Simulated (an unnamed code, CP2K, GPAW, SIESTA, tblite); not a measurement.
# Liquid (Na,Li)Cl at 1300 K (154 atoms) in other programs, against a plane-wave reference

How near do other programs and methods come to a plane-wave reference for liquid (Na,Li)Cl at 1300 K (154 atoms)? A plane-wave run serves as the reference.

Calculated with the unnamed code; Kohn-Sham DFT, PBE, PAW, plane waves.

**1. The starting structure**

The cell holds 154 atoms: 36 Na, 41 Li and 77 Cl. Cell: a = 16.352 Å, b = 16.352 Å, c = 16.352 Å, α = 90.0°, β = 90.0°, γ = 90.0°. 154 atoms (36 Na, 41 Li, 77 Cl) placed at random at 1.46 g/cm³, melted at 1800 K for 10 ps at fixed volume with the Lennard-Jones and Coulomb ion parameters for SPC/E (Joung and Cheatham, J. Phys. Chem. B 112, 9020 (2008)), full charges. Snapshot at the end of a hold of 20 ps at 1300 K and fixed volume. Then every atom was moved at random, 0.03 Å r.m.s. a Cartesian component.

**2. Plane-wave reference**

The PAW files are the set soft_2.

input.yaml

```yaml
crystal:
  lattice:
    - [16.3522, 0.0, 0.0]
    - [0.0, 16.3522, 0.0]
    - [0.0, 0.0, 16.3522]
  atoms:
    - { symbol: Na, position: [0.55455, 0.31994, 0.63536] }
    - { symbol: Na, position: [0.05328, 0.69232, 0.03039] }
    - { symbol: Na, position: [0.02162, 0.92833, 0.2021] }
    - { symbol: Na, position: [0.23194, 0.81748, 0.14556] }
    [... 144 atom lines left out ...]
    - { symbol: Cl, position: [0.70431, 0.87152, 0.10166] }
    - { symbol: Cl, position: [0.32992, 0.54511, 0.92603] }
    - { symbol: Cl, position: [0.0703, 0.41829, 0.49504] }
    - { symbol: Cl, position: [0.55087, 0.18516, 0.29986] }
    - { symbol: Cl, position: [0.36824, 0.23026, 0.07236] }
    - { symbol: Cl, position: [0.13365, 0.2819, 0.2315] }
kpoints:
  mp_grid: { grid: [1, 1, 1] }
hamiltonian:
  xc: pbe
scf:
  occupations: { method: fermi_dirac, width: 0.05 }
output:
  forces: true
  eigenvalues: true
  populations: true
  stress: true
```

Launch:

```sh
$ dft run input.yaml --threads 8 --pin off --max-ram 15872MiB --backend cpu --events-out ev --progress --plain --runs-dir out
```

The log of the run:

```text
[...]
Pseudopotentials: kind: paw
Pseudopotential: Na, paw, valence charge 9, recommended cutoff 420 eV (normal), Na.paw
Pseudopotential: Li, paw, valence charge 3, recommended cutoff 420 eV (normal), Li.paw
Pseudopotential: Cl, paw, valence charge 7, recommended cutoff 420 eV (normal), Cl.paw
[...]
Crystal: 154 atoms, lattice volume = 4372.487 Å³
Basis set: ecut = 420 eV, 85471 PW (Γ), exchange–correlation on 240×240×240 points (8 copies of the dense FFT grid, shifted against one another)
Bands: 647, of which v1, the nominal top of the filled ones, is band 493 counted from 1 (492 counted from 0)
Symmetry: 1 space group operations
Space group: P1 (ITA 1), of the structure as read, at distance tolerance 1.6e-4 Å
k-points: 1
[...]
Initial density: superposition of atomic densities (neutral atoms: chi_scale 0, normalization atom), corrected by the library's trained network
Initial wavefunctions: pseudopotential atomic-orbital guess
[...]
SCF iter   1: F=—  HF=-145275.237787 eV  |F-HF|=—  |Δ(HF+E_count)|=         —  Δρ=7.34e-4  dr2=8.59e-2  ethr=1.77e-3  ⟨swp⟩=7.0  Hψ=2629  notcnv=0  defer=105
preconditioner: auto → Resta (q_TF=auto, 2.129 Å⁻¹)  ε∞=2.6  [insulator: Δε(μ)=3.008 eV  Ē_g=11.129 eV  σ=0.050 eV  W_gap=1.00  n_scr=738 (ndim 8)  ℏωp=13.9 eV  f_vac=0.204  D(μ)=0.00/eV (n_scr^D=0)  ε∞_Penn≈2.6]
[...]
SCF iter   6: F=—  HF=-145275.219495 eV  |F-HF|=—  |Δ(HF+E_count)|=   3.08e-6  Δρ=2.68e-6  dr2=4.98e-7  ethr=8.58e-10  ⟨swp⟩=2.0  Hψ=985  notcnv=0  defer=149
SCF iter   7: F=-145275.219496 eV  HF=-145275.219496 eV  |F-HF|=9.28e-9  |Δ(HF+E_count)|=   7.28e-7  Δρ=1.04e-6  dr2=5.33e-8  ethr=1.01e-11  ⟨swp⟩=18.0  Hψ=3404  notcnv=0
SCF 1 converged in 7 iterations: F = -145275.219496 eV  dr2 = 5.33e-8
[...]
SCF converged after 7 iterations
Free energy (F): -145275.219496 eV
Harris-Foulkes:  -145275.219496 eV  (|F-HF|=9.28e-9)
Internal energy: -145275.219496 eV  (E = F + TS)
E sigma→0 (E₀):  -145275.219496 eV
Fermi energy:    1.630190 eV
--- Per-component energies (eV) ---
[...]
Σ components = -145275.219496   (vs F -145275.219496, Δ=0.00e0)
--- Forces (eV/Å), atoms counted from 1 ---
  atom   1  Na    -0.25864212     0.12259911    -0.00435137
  atom   2  Na    -0.26857865     0.05839879    -0.30159610
  atom   3  Na     0.37269698     0.05289875    -0.19269456
  atom   4  Na    -0.79224982     0.28110178     0.25192494
[...]
atom 154  Cl     0.21047632    -0.54068417     0.16375454
  max |Σ_I F_I| component: 4.95e-5 eV/Å
--- Stress (GPa, compression-positive) ---
       -1.053314       0.102944      -0.283491
        0.102944      -1.438728       0.058413
       -0.283491       0.058413      -1.566187
  P = ⅓ Tr σ = -1.3527 GPa (-13.527 kbar)
--- Band table (eV) ---
  k-point 0: bands = ["-51.5732", "-51.4655", "-51.3450", "-51.2775", [... 631 levels ...], "7.9134", "7.9283", "7.9565", "7.9797", "7.9915", "8.0247", "8.0321", "8.0473", "8.0727", "8.0871", "8.0916", "8.1116"]
--- Löwdin populations: 154 sites ---
  site symbol       q [e]
     0     Na      8.2673
     1     Na      8.2707
     2     Na      8.2846
[...]
153     Cl      7.6679
  spilling = 0.004044 (of n_electrons = 986.000000)
```

The job ended after 62 s (8 threads of Arm Neoverse V2, shared host; peak memory 6.6 GiB; 8 min of CPU time).

Reading the cycles: dr2 is the Hartree energy of the density residual (eV), the measure of convergence; HF is the Harris–Foulkes estimate of the energy, which meets the free energy F at convergence.

The run gave:

```
free energy                                      : -145275.2195 eV
free energy per atom                             : -943.3456 eV/atom
SCF cycles                                       : 7
pressure                                         : -1.353 GPa
r.m.s. force component                           : 0.3027 eV/Å
longest force                                    : 1.62 eV/Å
Fermi energy                                     : 1.63 eV
gap (highest filled to lowest empty level) : 3.105 eV
spilling of the projection                       : 0.004044
```

Length of the force by element:

```csv
element,coordination,atoms,mean length of the force (eV/Å),spread,least,most
Cl,all,77,0.490,0.258,0.130,1.62
Li,all,41,0.395,0.210,0.0667,1.01
Na,all,36,0.475,0.255,0.152,1.10
```

Löwdin charges by element (they lack the spilled electrons, 0.026 e an atom on average):

```csv
element,coordination,atoms,mean charge (e),spread,least,most
Cl,all,77,-0.673,0.0147,-0.711,-0.645
Li,all,41,0.714,0.0133,0.683,0.747
Na,all,36,0.738,0.0149,0.715,0.769
```

The levels nearest the highest filled one (over half full), pooled over k-points and spins:

```csv
level less the highest filled one (eV),occupation
-0.538,2
-0.454,2
-0.393,2
-0.333,2
-0.217,2
0,2
3.10,0
3.68,0
3.81,0
3.95,0
4.01,0
4.12,0
```

The run ends at a pressure of -1.35 GPa, with forces up to 1.6 eV/Å.

**3. The ladder**

The programs:
- CP2K 2026.2: Gaussian basis with GTH pseudopotentials and a plane-wave density; labels give functional, basis (MOLOPT sets; SR short-range, UZH the newer set with its own potentials), grid cutoff/relative cutoff and solver (OT: orbital transformation; TRS4, TC2, SIGN: linear-scaling purification with its sparsity filter), or its built-in tight binding.
- GPAW 26.7.0: PAW with atomic orbitals (LCAO), plane waves or a real-space grid of spacing h.
- SIESTA 5.4.2: numerical atomic orbitals, whose automatically made sets are far from complete, with PseudoDojo norm-conserving potentials that we converted to its format (checked against plane waves on the same files for H, C, O, Si, Ge and Ca alone); labels give functional, basis size, energy shift and mesh cutoff.
- tblite 0.8.0: extended tight binding, driven from Python.

All use the same cell and atoms; the electronic-structure runs use the same k-mesh, and an electronic temperature of 580 K (0.05 eV) where levels are smeared.

Differences are against the plane-wave reference, forces as r.m.s. over components; share is that over the reference's r.m.s. force, slope the least-squares factor from reference forces to these. Total energies of different programs have different zeros and aren't compared.

```csv
run,"Δ force, r.m.s. (meV/Å)",share (%),slope,Δ pressure (GPa),Δ gap (eV),cores,CPU time,memory (GiB)
reference,-,-,-,-,-,8,8 min,6.6
"CP2K GFN1-xTB, OT DIIS",139,45.9,0.646,-2.66,-,-,-,-
"GPAW PBE, LCAO dzp, h 0.2 Å",44.0,14.6,1.072,-,-0.144,-,-,-
"GPAW PBE, LCAO sz(dzp), h 0.2 Å (coarse)",116,38.5,1.136,-,-0.720,-,-,-
"SIESTA PBE, DZ, shift 0.01 Ry, mesh 500 Ry (coarse)",122,40.2,1.145,-2.56,-0.606,-,-,-
"SIESTA PBE, DZP, shift 0.01 Ry, mesh 500 Ry",38.5,12.7,1.048,-1.03,-0.138,-,-,-
"SIESTA PBE, SZ, shift 0.01 Ry, mesh 500 Ry (coarse)",123,40.7,1.099,-2.27,-1.23,-,-,-
"SIESTA PBE, SZ, shift 0.02 Ry, mesh 500 Ry (coarse)",149,49.3,1.035,-3.99,-1.50,-,-,-
tblite GFN1-xTB,131,43.3,0.659,-2.02,-,-,-,-
```

Rows marked coarse were listed beforehand as settings not expected to be converged; some can still land near the reference.

CPU time is summed over cores on a shared host, where runs went side by side, so it is rough.

Runs without a result: SIESTA PBE, SZ, shift 0.02 Ry, mesh 500 Ry, order-N, radius 6.5 Å, eta -2.66 eV (stopped at the start: stopping program Stopping Program from Node:    3).

Mean charges by element (e), by run and scheme:

```csv
run,scheme,Na,Li,Cl
reference,Löwdin,+0.74,+0.71,-0.67
"CP2K GFN1-xTB, OT DIIS",Mulliken,+0.80,+0.47,-0.63
"SIESTA PBE, DZP, shift 0.01 Ry, mesh 500 Ry",Hirshfeld,+0.27,+0.10,-0.18
tblite GFN1-xTB,Mulliken,+0.59,+0.38,-0.48
```

The reference's Löwdin charges lack the electrons that the projection spills, 0.026 e an atom on average.

**4. Results**

```
reference r.m.s. force component                       : 0.303 eV/Å
nearest in forces                                      : SIESTA PBE, DZP, shift 0.01 Ry, mesh 500 Ry, 13 %
farthest in forces                                     : SIESTA PBE, SZ, shift 0.02 Ry, mesh 500 Ry (coarse), 49 %
```

What this shows: The PBE runs in local orbitals, coarse settings apart, differ by 13 % (SIESTA PBE, DZP, shift 0.01 Ry, mesh 500 Ry) to 15 % (GPAW PBE, LCAO dzp, h 0.2 Å); basis, grid and potentials can all enter. Tight binding differs by 43 % (tblite GFN1-xTB) to 46 % (CP2K GFN1-xTB, OT DIIS); it is another model, with fitted parameters of its own, and the xTB methods hold dispersion. Runs with settings chosen to be coarse differ by 38 % (GPAW PBE, LCAO sz(dzp), h 0.2 Å) to 49 % (SIESTA PBE, SZ, shift 0.02 Ry, mesh 500 Ry), their programs' other errors included. At the same functional, gaps differ from the reference's 3.10 eV by between -1.50 and -0.14 eV. In pressure, SIESTA PBE, SZ, shift 0.02 Ry, mesh 500 Ry misses by -4.0 GPa, at the same functional. Charges hang on model, scheme and program or settings: among these rows the mean for Li runs from +0.10 to +0.71 e. In the reference: filled and empty levels are parted by 3.10 eV (at Γ alone); a semilocal functional tends to put such gaps too low. In a disordered cell it changes from sample to sample and from frame to frame. In the reference: mean Löwdin charges: Cl -0.67, Li +0.71, Na +0.74 e (they miss 0.40 % of the electrons, so they add up to more than the cell's charge). Periodic xTB results under one method name differ between programs and library versions. The potentials hold different valence shells: 986 electrons in the reference, 832 in GPAW; this bears on differences. The frame stands for 1300 K, but pressures are static and levels are smeared at 580 K. The network of bonds at the start is that of the classical potential that made the cell, and needn't be the one that DFT or experiment would give. The ion parameters were fitted for water, not for melts, so the starting structure of this cell may lie well off the real melt's. The electronic-structure runs sample only Γ, in a cell whose shortest periodic width is 16 Å.

[Also dropped from logs without a mark: logging warnings of Python, and SIESTA's first energy breakdown and zero terms.]

[Logs are printed without paths, hosts, clocks, repeated set-up lines and the standing remarks that a program may print on its own settings, such as how far it seeks lower states.]

[Hosts, paths, dates, database ids (printed as entryN), source tags and the programs' standing remarks are cut or masked in the printed files.]
